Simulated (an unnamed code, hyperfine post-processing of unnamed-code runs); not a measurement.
## Fermi-contact shifts in NaMnF3

Aim: the shifts that the unpaired electrons of Mn give to the NMR lines of 23Na and 19F in NaMnF3 at 320 K.

Method: DFT, PBEsol+U, plane-wave PAW, default files (PAW set soft_2), collinear spin, scalar-relativistic, in the unnamed code.

### Step 1. The starting structure

Symmetry: Pnma, No. 62, orthorhombic system. The conventional cell has a = 5.747 Å, b = 8.004 Å, c = 5.548 Å, α = 90.00°, β = 90.00°, γ = 90.00°. Nearest to Mn lie 6 F at 2.11 to 2.14 Å. Na has 8 F at 2.29 to 2.88 Å nearest. Nearest to F lie 2 Mn at 2.11 Å and 3 Na at 2.30 to 2.88 Å. F has 2 Mn at 2.14 Å and 2 Na at 2.29 to 2.35 Å nearest. Farther neighbours and most contacts between anions are not listed.

The cell is an entry of the Crystallography Open Database; it need not be the form that is stable at ambient conditions. The atoms were relaxed beforehand at this level of theory at fixed cell, with all moments parallel.

### Step 2. All moments parallel

With all Mn moments parallel, the spin density at each nucleus is that of the fully magnetised paramagnet. A Hubbard U holds the open shell closer to the ion than the plain functional does, which changes how much spin reaches the ligands.

input.yaml reads:

```yaml
crystal:
  lattice:
    - [5.747, 0.0, 0.0]
    - [0.0, 8.004, 0.0]
    - [0.0, 0.0, 5.548]
  atoms:
    - { symbol: Mn, position: [0.5, 0.0, 0.0], spin: 5.0 }
    - { symbol: Mn, position: [0.0, 0.0, 0.5], spin: 5.0 }
    - { symbol: Mn, position: [0.0, 0.5, 0.5], spin: 5.0 }
    - { symbol: Mn, position: [0.5, 0.5, 0.0], spin: 5.0 }
    - { symbol: Na, position: [0.9421993701, 0.75, 1.0165978201] }
    - { symbol: Na, position: [0.5578006299, 0.25, 0.5165978201] }
    - { symbol: Na, position: [0.4421993701, 0.75, 0.4834021799] }
    - { symbol: Na, position: [0.0578006299, 0.25, -0.0165978201] }
    - { symbol: F, position: [0.1957515276, 0.9352888635, 0.1917567523] }
    - { symbol: F, position: [0.3042484724, 0.0647111365, 0.6917567523] }
    - { symbol: F, position: [0.6957515276, 0.5647111365, 0.3082432477] }
    - { symbol: F, position: [0.8042484724, 0.4352888635, 0.8082432477] }
    - { symbol: F, position: [0.8042484724, 0.0647111365, 0.8082432477] }
    - { symbol: F, position: [0.6957515276, 0.9352888635, 0.3082432477] }
    - { symbol: F, position: [0.3042484724, 0.4352888635, 0.6917567523] }
    - { symbol: F, position: [0.1957515276, 0.5647111365, 0.1917567523] }
    - { symbol: F, position: [0.5562400482, 0.75, 0.8780949887] }
    - { symbol: F, position: [0.9437599518, 0.25, 0.3780949887] }
    - { symbol: F, position: [0.0562400482, 0.75, 0.6219050113] }
    - { symbol: F, position: [0.4437599518, 0.25, 0.1219050113] }
magnetization:
  spin_polarized: true
kpoints:
  mp_grid: { grid: [4, 3, 4] }
scf:
  lower_state_search: "off"
  occupations: { method: fermi_dirac, width: 0.02 }
hamiltonian:
  xc: pbesol
  hubbard: [{ species: Mn, l: d, u_eff: 3.9 }]
output:
  efg:
    contact_densities: true
    quadrupole_moments_barn: { Mn: 0.33, Na: 0.104 }
  forces: false
  write_density: true
  write_potential: true
  elf: true
  volumetric_format: npy
```

Command:

```sh
> dft run input.yaml --threads 4 --pin off --max-ram 16384MiB --backend cpu --events-out ev --progress --plain --runs-dir out
```

Numbers of over 12 decimals in the logs are rounded to 6 here.

Output:

```text
[a pick of lines, long numbers rounded; other set-up, energy and force rows are left out]
Functional definition: PBEsol
Crystal: 20 atoms, lattice volume = 255.202 Å³
Basis set: ecut = 420 eV, 5003 PW (Γ)
Symmetry: 8 space group operations
Magnetic group: BNS 62.441 (UNI 539), of the structure as read, at distance tolerance 6.3e-5 Å
k-points: 18 of 48
Functional: x = pbesol(κ = 0.804, μ = 0.123457), c = pbesol(β = 0.046)
SCF iter   1: F=—  HF=-31058.305480 eV  |F-HF|=—  |Δ(HF+E_count)|=         —  Δρ=4.53e-1 (↑1.86e-1 ↓4.53e-1)  dr2=9.62e2  dr2_m=6.03e1  M=6.911 μB ∫|m|=6.911 μB  β_m=0.30  ethr=3.10e-3  ⟨swp⟩=5.2  Hψ=14851  notcnv=0  defer=118
preconditioner: auto → Kerker (q_TF=auto, 2.574 Å⁻¹)  [metal: Δε(μ)=0.002 eV  Ē_g=16.954 eV  σ=0.020 eV  W_gap=0.03  n_scr=66 (ndim 8)  ℏωp=27.5 eV  f_vac=0.006  D(μ)=46.74/eV (n_scr^D=826)]
SCF iter   2: F=—  HF=-31002.025709 eV  |F-HF|=—  |Δ(HF+E_count)|=    5.63e1  Δρ=6.59e-2 (↑6.59e-2 ↓6.25e-2)  dr2=2.06e1  dr2_m=2.31e-1  M=20.000 μB ∫|m|=20.001 μB  β_m=0.30  ethr=3.10e-3  ⟨swp⟩=4.9  Hψ=12380  notcnv=0  defer=583
preconditioner: auto → Resta (q_TF=auto, 2.574 Å⁻¹)  ε∞=3.1  [insulator: Δε(μ)=1.606 eV  Ē_g=19.098 eV  σ=0.020 eV  W_gap=1.00  n_scr=66 (ndim 8)  ℏωp=27.5 eV  f_vac=0.003  D(μ)=0.00/eV (n_scr^D=0)  ε∞_Penn≈3.1]
SCF iter   3: F=—  HF=-30997.222329 eV  |F-HF|=—  |Δ(HF+E_count)|=    4.80e0  Δρ=3.70e-2 (↑3.28e-2 ↓3.70e-2)  dr2=6.47e0  dr2_m=1.91e-1  M=20.000 μB ∫|m|=20.001 μB  β_m=0.30  ethr=3.10e-3  ⟨swp⟩=3.0  Hψ=9044  notcnv=0  defer=575
SCF iter   4: F=—  HF=-30996.392908 eV  |F-HF|=—  |Δ(HF+E_count)|=   8.29e-1  Δρ=2.18e-2 (↑1.68e-2 ↓2.18e-2)  dr2=2.11e0  dr2_m=1.94e-1  M=20.000 μB ∫|m|=20.002 μB  β_m=0.47  ethr=3.10e-3  ⟨swp⟩=3.2  Hψ=8100  notcnv=0  defer=567
SCF iter   5: F=—  HF=-30996.944495 eV  |F-HF|=—  |Δ(HF+E_count)|=   5.52e-1  Δρ=7.85e-3 (↑6.21e-3 ↓7.85e-3)  dr2=3.65e-1  dr2_m=3.87e-2  M=20.000 μB ∫|m|=20.004 μB  β_m=0.66  ethr=1.17e-3  ⟨swp⟩=3.2  Hψ=8179  notcnv=0  defer=570
SCF iter   6: F=—  HF=-30997.108578 eV  |F-HF|=—  |Δ(HF+E_count)|=   1.64e-1  Δρ=2.63e-3 (↑2.63e-3 ↓1.95e-3)  dr2=3.38e-2  dr2_m=1.13e-3  M=20.000 μB ∫|m|=20.006 μB  β_m=0.69  ethr=2.03e-4  ⟨swp⟩=3.4  Hψ=8053  notcnv=0  defer=570
SCF iter   7: F=—  HF=-30997.107389 eV  |F-HF|=—  |Δ(HF+E_count)|=   1.19e-3  Δρ=7.78e-4 (↑7.45e-4 ↓7.78e-4)  dr2=5.44e-3  dr2_m=3.20e-5  M=20.000 μB ∫|m|=20.006 μB  β_m=0.71  ethr=1.88e-5  ⟨swp⟩=3.0  Hψ=7198  notcnv=0  defer=567
SCF iter   8: F=—  HF=-30997.108869 eV  |F-HF|=—  |Δ(HF+E_count)|=   1.48e-3  Δρ=2.45e-4 (↑2.45e-4 ↓2.36e-4)  dr2=5.79e-4  dr2_m=1.35e-6  M=20.000 μB ∫|m|=20.006 μB  β_m=0.86  ethr=3.02e-6  ⟨swp⟩=2.4  Hψ=6182  notcnv=0  defer=567
SCF iter   9: F=—  HF=-30997.109506 eV  |F-HF|=—  |Δ(HF+E_count)|=   6.37e-4  Δρ=1.01e-4 (↑1.00e-4 ↓1.01e-4)  dr2=7.53e-5  dr2_m=8.02e-8  M=20.000 μB ∫|m|=20.006 μB  β_m=0.80  ethr=3.22e-7  ⟨swp⟩=2.0  Hψ=7069  notcnv=0  defer=567
SCF iter  10: F=—  HF=-30997.109486 eV  |F-HF|=—  |Δ(HF+E_count)|=   2.00e-5  Δρ=5.30e-5 (↑5.30e-5 ↓4.02e-5)  dr2=1.16e-5  dr2_m=8.02e-7  M=20.000 μB ∫|m|=20.006 μB  β_m=0.76  ethr=4.18e-8  ⟨swp⟩=2.0  Hψ=7276  notcnv=0  defer=567
SCF iter  11: F=—  HF=-30997.109486 eV  |F-HF|=—  |Δ(HF+E_count)|=   5.53e-7  Δρ=2.17e-5 (↑2.17e-5 ↓1.44e-5)  dr2=1.82e-6  dr2_m=1.70e-7  M=20.000 μB ∫|m|=20.006 μB  β_m=0.78  ethr=6.45e-9  ⟨swp⟩=2.0  Hψ=6258  notcnv=0  defer=567
SCF iter  12: F=—  HF=-30997.109487 eV  |F-HF|=—  |Δ(HF+E_count)|=   6.35e-7  Δρ=6.55e-6 (↑6.55e-6 ↓6.05e-6)  dr2=3.13e-7  dr2_m=5.47e-9  M=20.000 μB ∫|m|=20.006 μB  β_m=0.83  ethr=1.01e-9  ⟨swp⟩=2.0  Hψ=6232  notcnv=0  defer=567
SCF iter  13: F=-30997.109487 eV  HF=-30997.109487 eV  |F-HF|=7.12e-9  |Δ(HF+E_count)|=   2.34e-7  Δρ=3.15e-6 (↑3.15e-6 ↓2.11e-6)  dr2=5.23e-8  dr2_m=2.06e-9  M=20.000 μB ∫|m|=20.006 μB  ethr=5.56e-11  ⟨swp⟩=9.6  Hψ=16048  notcnv=0
SCF 1 converged in 13 iterations: F = -30997.109487 eV  dr2 = 5.23e-8
SCF converged after 13 iterations
Magnetization: 20.0000 μB (100.0000 up, 80.0000 down)
Absolute magnetization: 20.0056 μB (∫|ρ↑−ρ↓|, with the PAW one-centre terms)
Per-site moments (μB) at R_I (Å): [(4.224538, 0.870892), (4.224538, 0.870892), (4.224538, 0.870892), (4.224538, 0.870892), (0.000506736, 0.942864), (0.000506736, 0.942864), (0.000506736, 0.942864), (0.000506736, 0.942864), (0.050928, 0.870892), (0.050928, 0.870892), (0.050928, 0.870892), (0.050928, 0.870892), (0.050928, 0.870892), (0.050928, 0.870892), (0.050928, 0.870892), (0.050928, 0.870892), (0.049379, 0.881427), (0.049379, 0.881427), (0.049379, 0.881427), (0.049379, 0.881427)]
Free energy (F): -30997.109487 eV
Fermi energy:    6.543553 eV
--- PAW observables at the nuclei: V_zz in 10²¹ V/m², potentials from the cell's mean, atoms counted from 1 ---
  atom   1  Mn V_zz =    +1.109479   η = 0.0657   by run symmetry: allowed   C_q = +8.8529 MHz
            electrostatic potential = -3025.081418 V   contact ρ = 87570.635654 e/Å³   contact ρ_s (e/Å³): all electrons -4.735861, valence +5.355501
  atom   2  Mn V_zz =    +1.109479   η = 0.0657   by run symmetry: allowed   C_q = +8.8529 MHz
            electrostatic potential = -3025.081418 V   contact ρ = 87570.635654 e/Å³   contact ρ_s (e/Å³): all electrons -4.735861, valence +5.355501
  atom   3  Mn V_zz =    +1.109479   η = 0.0657   by run symmetry: allowed   C_q = +8.8529 MHz
            electrostatic potential = -3025.081418 V   contact ρ = 87570.635654 e/Å³   contact ρ_s (e/Å³): all electrons -4.735861, valence +5.355501
  atom   4  Mn V_zz =    +1.109479   η = 0.0657   by run symmetry: allowed   C_q = +8.8529 MHz
            electrostatic potential = -3025.081418 V   contact ρ = 87570.635654 e/Å³   contact ρ_s (e/Å³): all electrons -4.735861, valence +5.355501
  atom   5  Na V_zz =    -0.709495   η = 0.5228   by run symmetry: allowed   C_q = -1.7842 MHz
            electrostatic potential = -977.803459 V   contact ρ = 5875.700670 e/Å³   contact ρ_s (e/Å³): all electrons +0.006965, valence +0.007170
  atom   6  Na V_zz =    -0.709495   η = 0.5228   by run symmetry: allowed   C_q = -1.7842 MHz
            electrostatic potential = -977.803459 V   contact ρ = 5875.700670 e/Å³   contact ρ_s (e/Å³): all electrons +0.006965, valence +0.007170
  atom   7  Na V_zz =    -0.709495   η = 0.5228   by run symmetry: allowed   C_q = -1.7842 MHz
            electrostatic potential = -977.803459 V   contact ρ = 5875.700670 e/Å³   contact ρ_s (e/Å³): all electrons +0.006965, valence +0.007170
  atom   8  Na V_zz =    -0.709495   η = 0.5228   by run symmetry: allowed   C_q = -1.7842 MHz
            electrostatic potential = -977.803459 V   contact ρ = 5875.700670 e/Å³   contact ρ_s (e/Å³): all electrons +0.006965, valence +0.007170
  atom   9  F  V_zz =    +5.626528   η = 0.1495   by run symmetry: allowed
            electrostatic potential = -735.984605 V   contact ρ = 3109.052772 e/Å³   contact ρ_s (e/Å³): all electrons +0.809990, valence +0.943102
  atom  10  F  V_zz =    +5.626528   η = 0.1495   by run symmetry: allowed
            electrostatic potential = -735.984605 V   contact ρ = 3109.052772 e/Å³   contact ρ_s (e/Å³): all electrons +0.809990, valence +0.943102
  atom  11  F  V_zz =    +5.626528   η = 0.1495   by run symmetry: allowed
            electrostatic potential = -735.984605 V   contact ρ = 3109.052772 e/Å³   contact ρ_s (e/Å³): all electrons +0.809990, valence +0.943102
  atom  12  F  V_zz =    +5.626528   η = 0.1495   by run symmetry: allowed
            electrostatic potential = -735.984605 V   contact ρ = 3109.052772 e/Å³   contact ρ_s (e/Å³): all electrons +0.809990, valence +0.943102
  atom  13  F  V_zz =    +5.626528   η = 0.1495   by run symmetry: allowed
            electrostatic potential = -735.984605 V   contact ρ = 3109.052772 e/Å³   contact ρ_s (e/Å³): all electrons +0.809990, valence +0.943102
  atom  14  F  V_zz =    +5.626528   η = 0.1495   by run symmetry: allowed
            electrostatic potential = -735.984605 V   contact ρ = 3109.052772 e/Å³   contact ρ_s (e/Å³): all electrons +0.809990, valence +0.943102
  atom  15  F  V_zz =    +5.626528   η = 0.1495   by run symmetry: allowed
            electrostatic potential = -735.984605 V   contact ρ = 3109.052772 e/Å³   contact ρ_s (e/Å³): all electrons +0.809990, valence +0.943102
  atom  16  F  V_zz =    +5.626528   η = 0.1495   by run symmetry: allowed
            electrostatic potential = -735.984605 V   contact ρ = 3109.052772 e/Å³   contact ρ_s (e/Å³): all electrons +0.809990, valence +0.943102
  atom  17  F  V_zz =    +5.292709   η = 0.2134   by run symmetry: allowed
            electrostatic potential = -736.027400 V   contact ρ = 3109.026649 e/Å³   contact ρ_s (e/Å³): all electrons +0.790306, valence +0.919109
  atom  18  F  V_zz =    +5.292709   η = 0.2134   by run symmetry: allowed
            electrostatic potential = -736.027400 V   contact ρ = 3109.026649 e/Å³   contact ρ_s (e/Å³): all electrons +0.790306, valence +0.919109
  atom  19  F  V_zz =    +5.292709   η = 0.2134   by run symmetry: allowed
            electrostatic potential = -736.027400 V   contact ρ = 3109.026649 e/Å³   contact ρ_s (e/Å³): all electrons +0.790306, valence +0.919109
  atom  20  F  V_zz =    +5.292709   η = 0.2134   by run symmetry: allowed
            electrostatic potential = -736.027400 V   contact ρ = 3109.026649 e/Å³   contact ρ_s (e/Å³): all electrons +0.790306, valence +0.919109
--- Band table (eV; the first three rows and the last of 36) ---
  k-point 0 ↑: bands = ["-74.6956", "-74.6955", "-74.6955", "-74.6954", "-44.5284", "-44.5284", "-44.5282", "-44.5274", "-43.6012", "-43.6005", "-43.5996", "-43.5986", "-43.5888", "-43.5888", "-43.5881", "-43.5875", "-43.5821", "-43.5815", "-43.5814", "-43.5811", "-17.5603", "-17.5257", "-17.3919", "-17.3888", "-17.3816", "-17.3497", "-17.2083", "-17.2030", "-17.1941", "-17.1662", "-17.1011", "-17.0882", "-16.6177",  [...]
  k-point 1 ↑: bands = ["-74.6955", "-74.6955", "-74.6955", "-74.6954", "-44.5284", "-44.5283", "-44.5282", "-44.5277", "-43.6011", "-43.6006", "-43.5994", "-43.5987", "-43.5887", "-43.5887", "-43.5879", "-43.5874", "-43.5821", "-43.5816", "-43.5816", "-43.5813", "-17.5456", "-17.4835", "-17.4565", "-17.3831", "-17.3194", "-17.3159", "-17.2676", "-17.2594", "-17.1779", "-17.1634", "-17.1329", "-17.1009", "-16.6147",  [...]
  k-point 2 ↑: bands = ["-74.6955", "-74.6955", "-74.6954", "-74.6954", "-44.5283", "-44.5283", "-44.5281", "-44.5281", "-43.6009", "-43.6009", "-43.5990", "-43.5990", "-43.5885", "-43.5885", "-43.5876", "-43.5876", "-43.5820", "-43.5820", "-43.5816", "-43.5816", "-17.5084", "-17.5084", "-17.3790", "-17.3790", "-17.3526", "-17.3526", "-17.2501", "-17.2501", "-17.2051", "-17.2051", "-17.1309", "-17.1309", "-16.6061",  [...]
  k-point 17 ↓: bands = ["-69.6305", "-69.6305", "-69.6305", "-69.6305", "-44.5273", "-44.5273", "-44.5268", "-44.5268", "-38.6286", "-38.6286", "-38.6270", "-38.6270", "-38.6152", "-38.6152", "-38.6142", "-38.6142", "-38.6045", "-38.6045", "-38.6043", "-38.6043", "-17.4190", "-17.4190", "-17.3338", "-17.3338", "-17.1646", "-17.1646", "-17.1407", "-17.1407", "-17.0248", "-17.0248", "-16.9795", "-16.9795", "-16.5945", [...]
Occupation matrices written to <dir>
```

Wall time 37 s (4 threads of Arm Neoverse V1, shared host); peak memory 1.5 GiB; 2.3 min of CPU time.

The cell holds 20.00 μB on 4 Mn, so S = 2.50. The contact field is B = (2μ₀/3) μB ρ_s, 7.769 T for 1 e/Å³, and A_iso = γB/(2πS) sums over all ions. The valence part leaves out the polarisation of the shells that the files keep in the core (H has none; for Li and Na most or all inner electrons count as valence):

| site | atom | atoms in cell | links to Mn | field (T) | valence part (T) | A_iso (MHz) |
| --- | --- | --- | --- | --- | --- | --- |
| Na | 5 | 4 | 8 Mn through links of 79 to 88° (6), 90 to 92° (4), 99 to 105° (4) and 118° (2) | 0.0541 | 0.0557 | 0.244 |
| F(1) | 9 | 8 | bonded to 2 Mn at 2.11 Å | 6.29 | 7.33 | 101 |
| F(2) | 17 | 4 | bonded to 2 Mn at 2.14 Å | 6.14 | 7.14 | 98.4 |

Spin density in the ac plane at fractional y = 0.250, with atoms of Na and F within 0.2 Å of it.

Ten even steps from '0' (0.00 e/Å³) to '9' (0.11 e/Å³), each cell a mean:
```
0000000000000000
0000000000000000
0000000000000000
0000000000000000
0000000000000000
0000000000000000
0000000000000000
0000000000000001
3000000000000049
3000000000000047
0000000000000011
0000001100000000
0000004730000000
0000004940000000
0000000100000000
```
Columns run along a (5.7 Å), rows up along c (5.5 Å). Atoms in or near the plane, at fractional coordinates: Na at (0.56, 0.52), Na at (0.06, 0.98), F at (0.94, 0.38), F at (0.44, 0.12).

### Step 3. One ion reversed at a time

Above the ordering point the moments are not free: their couplings set the Weiss constant, which scales every shift. Reversing one ion measures these couplings, and shows at once how much of each shift that ion sends.

Edit input.yaml of step 2 so:

```diff
@@ -6,6 +6,6 @@
   atoms:
-    - { symbol: Mn, position: [0.5, 0.0, 0.0], spin: 5.0 }
-    - { symbol: Mn, position: [0.0, 0.0, 0.5], spin: 5.0 }
-    - { symbol: Mn, position: [0.0, 0.5, 0.5], spin: 5.0 }
-    - { symbol: Mn, position: [0.5, 0.5, 0.0], spin: 5.0 }
+    - { symbol: Mn, position: [0.5, 0.0, 0.0], spin: -4.2 }
+    - { symbol: Mn, position: [0.0, 0.0, 0.5], spin: 4.2 }
+    - { symbol: Mn, position: [0.0, 0.5, 0.5], spin: 4.2 }
+    - { symbol: Mn, position: [0.5, 0.5, 0.0], spin: 4.2 }
     - { symbol: Na, position: [0.9421993701, 0.75, 1.0165978201] }
@@ -41,5 +41 @@
   forces: false
-  write_density: true
-  write_potential: true
-  elf: true
-  volumetric_format: npy
```

Output:

```text
[a pick of lines, long numbers rounded; other set-up, energy and force rows are left out]
[...]
atom   1  Mn V_zz =    +1.111483   η = 0.0648   by run symmetry: allowed   C_q = +8.8689 MHz
[...]
atom   2  Mn V_zz =    +1.113647   η = 0.0618   by run symmetry: allowed   C_q = +8.8862 MHz
[...]
atom   3  Mn V_zz =    +1.110887   η = 0.0644   by run symmetry: allowed   C_q = +8.8642 MHz
[...]
atom   4  Mn V_zz =    +1.108558   η = 0.0679   by run symmetry: allowed   C_q = +8.8456 MHz
[...]
atom   5  Na V_zz =    -0.709105   η = 0.5226   by run symmetry: allowed   C_q = -1.7832 MHz
[...]
atom   6  Na V_zz =    -0.709066   η = 0.5231   by run symmetry: allowed   C_q = -1.7831 MHz
[...]
atom   7  Na V_zz =    -0.709066   η = 0.5231   by run symmetry: allowed   C_q = -1.7831 MHz
[...]
atom   8  Na V_zz =    -0.709105   η = 0.5226   by run symmetry: allowed   C_q = -1.7832 MHz
[...]
atom   9  F  V_zz =    +5.684455   η = 0.1502   by run symmetry: allowed
[...]
atom  10  F  V_zz =    +5.684626   η = 0.1506   by run symmetry: allowed
[...]
atom  11  F  V_zz =    +5.640016   η = 0.1500   by run symmetry: allowed
[...]
atom  12  F  V_zz =    +5.639054   η = 0.1497   by run symmetry: allowed
[...]
atom  13  F  V_zz =    +5.684455   η = 0.1502   by run symmetry: allowed
[...]
atom  14  F  V_zz =    +5.684626   η = 0.1506   by run symmetry: allowed
[...]
atom  15  F  V_zz =    +5.640016   η = 0.1500   by run symmetry: allowed
[...]
atom  16  F  V_zz =    +5.639054   η = 0.1497   by run symmetry: allowed
[...]
atom  17  F  V_zz =    +5.350185   η = 0.2122   by run symmetry: allowed
[...]
atom  18  F  V_zz =    +5.317438   η = 0.2130   by run symmetry: allowed
[...]
atom  19  F  V_zz =    +5.317438   η = 0.2130   by run symmetry: allowed
[...]
atom  20  F  V_zz =    +5.350185   η = 0.2122   by run symmetry: allowed
[...]
Occupation matrices written to <dir>
```

Elapsed: 42 s, on 4 threads; peak memory 1.8 GiB.

The parallel state has -30997.1095 eV at zero smearing. Each flip reverses one ion with all its periodic images. It gives an energy and, by half the change of the contact field, the share of that set of ions in each shift at 320 K (ppm; atoms of one site can get unlike shares):

| atom reversed | energy (eV) | change (meV) | Na | F(1) | F(2) |
| --- | --- | --- | --- | --- | --- |
| Mn1 | -30997.1489 | -39.4 | 53 / 79 | 185 / 222 / 15200 | 361 / 14700 |

In mean-field theory Θ = ΔE (S + 1) / (6 S k_B): Θ = -107 K. Couplings between an ion and its own images are missing, but in this cell they lie beyond the nearest magnetic neighbours. Θ = 0 is used for the shifts.

### Step 4. Other levels of theory

Spin transfer to the ligands hangs on how far the functional delocalises the open shell, so other levels show how much the fields depend on it.

Contact fields (T) with all moments parallel; times on 4 threads of Arm Neoverse V1, shared host. Each level takes the cutoff that its files ask for.

| level | moment (μB) | time | Na | F(1) | F(2) |
| --- | --- | --- | --- | --- | --- |
| PBEsol +U Mn 3.9 eV | 20.00 | 37 s | 0.0541 | 6.29 | 6.14 |
| PBEsol +U Mn 3 eV | 20.00 | 30 s | 0.0560 | 6.54 | 6.39 |
| r2SCAN +U Mn 2.5 eV | 20.00 | 75 s | 0.0160 | 7.32 | 7.13 |

### Step 5. Shifts at temperature

The shift is δ = B · g μB (S + 1) / (3 k_B (T − Θ)) with g = 2; at 320 K and Θ = 0 K one tesla gives 4898 ppm. The anisotropy is a sum over point dipoles on the Mn ions, scaled alike; on atoms bound to Mn, spin in their own p shell adds an anisotropy that this leaves out.

| site | nucleus | δ_iso (ppm) | with the calculated Θ | reduced anisotropy (ppm) | asymmetry |
| --- | --- | --- | --- | --- | --- |
| Na | 23Na | 265 | 199 | -136 | 0.53 |
| F(1) | 19F | 30800 | 23100 | 7480 | 0.16 |
| F(2) | 19F | 30100 | 22600 | 6970 | 0.25 |

The reduced anisotropy is δ_zz − δ_iso, with zz the principal value farthest from δ_iso. The Weiss constant adds its own doubt: exchange couplings from semilocal functionals with a U can miss even their sign, and a Θ lower by 100 K would lower every shift by 24 %.

### Step 6. Results

| Item | Value |
| --- | --- |
| spin of Mn | 2.50 |
| Weiss constant, mean field (rough, not used) | -107 K |
| 23Na contact shift at 320 K, Θ = 0 K | 265 ppm |
| 19F contact shift at 320 K, Θ = 0 K | 30800, 30100 ppm |

At 320 K the Mn moments shift 23Na on Na by 265 ppm, 19F on F(1) by 30800 ppm and 19F on F(2) by 30100 ppm, scaled with a pure Curie law. No measured Weiss constant is at hand, and the one from single flips is too rough to scale with, so the shifts are given for a pure Curie law; each 30 K of Θ would move them by about 9 %. The calculated Θ of -107 K would multiply them by 0.75. Over the levels shown that keep the moment, the field at Na runs from 0.0160 T (r2SCAN +U Mn 2.5 eV) to 0.0560 T (PBEsol +U Mn 3 eV). 1 further run of this session (trial settings, or flips that did not finish) is not shown. All this holds only well above the ordering temperature and the strongest exchange, neither of which is computed. The orbital (chemical) shift and the pseudocontact shift from g anisotropy are not included. For anions bound to the magnetic ion the point-dipole anisotropy lacks the spin in their own p orbitals, and their lines are broad and relax fast. The dipole sum is for a spherical crystallite; bulk susceptibility, which broadens real lines, and quadrupolar couplings are left out.

[Logs are printed without paths, hosts, clocks, repeated set-up lines and the standing remarks that a program may print on its own settings, such as how far it seeks lower states.]

[Hosts, paths, dates, database ids (printed as entryN), source tags and the programs' standing remarks are cut or masked in the printed files.]
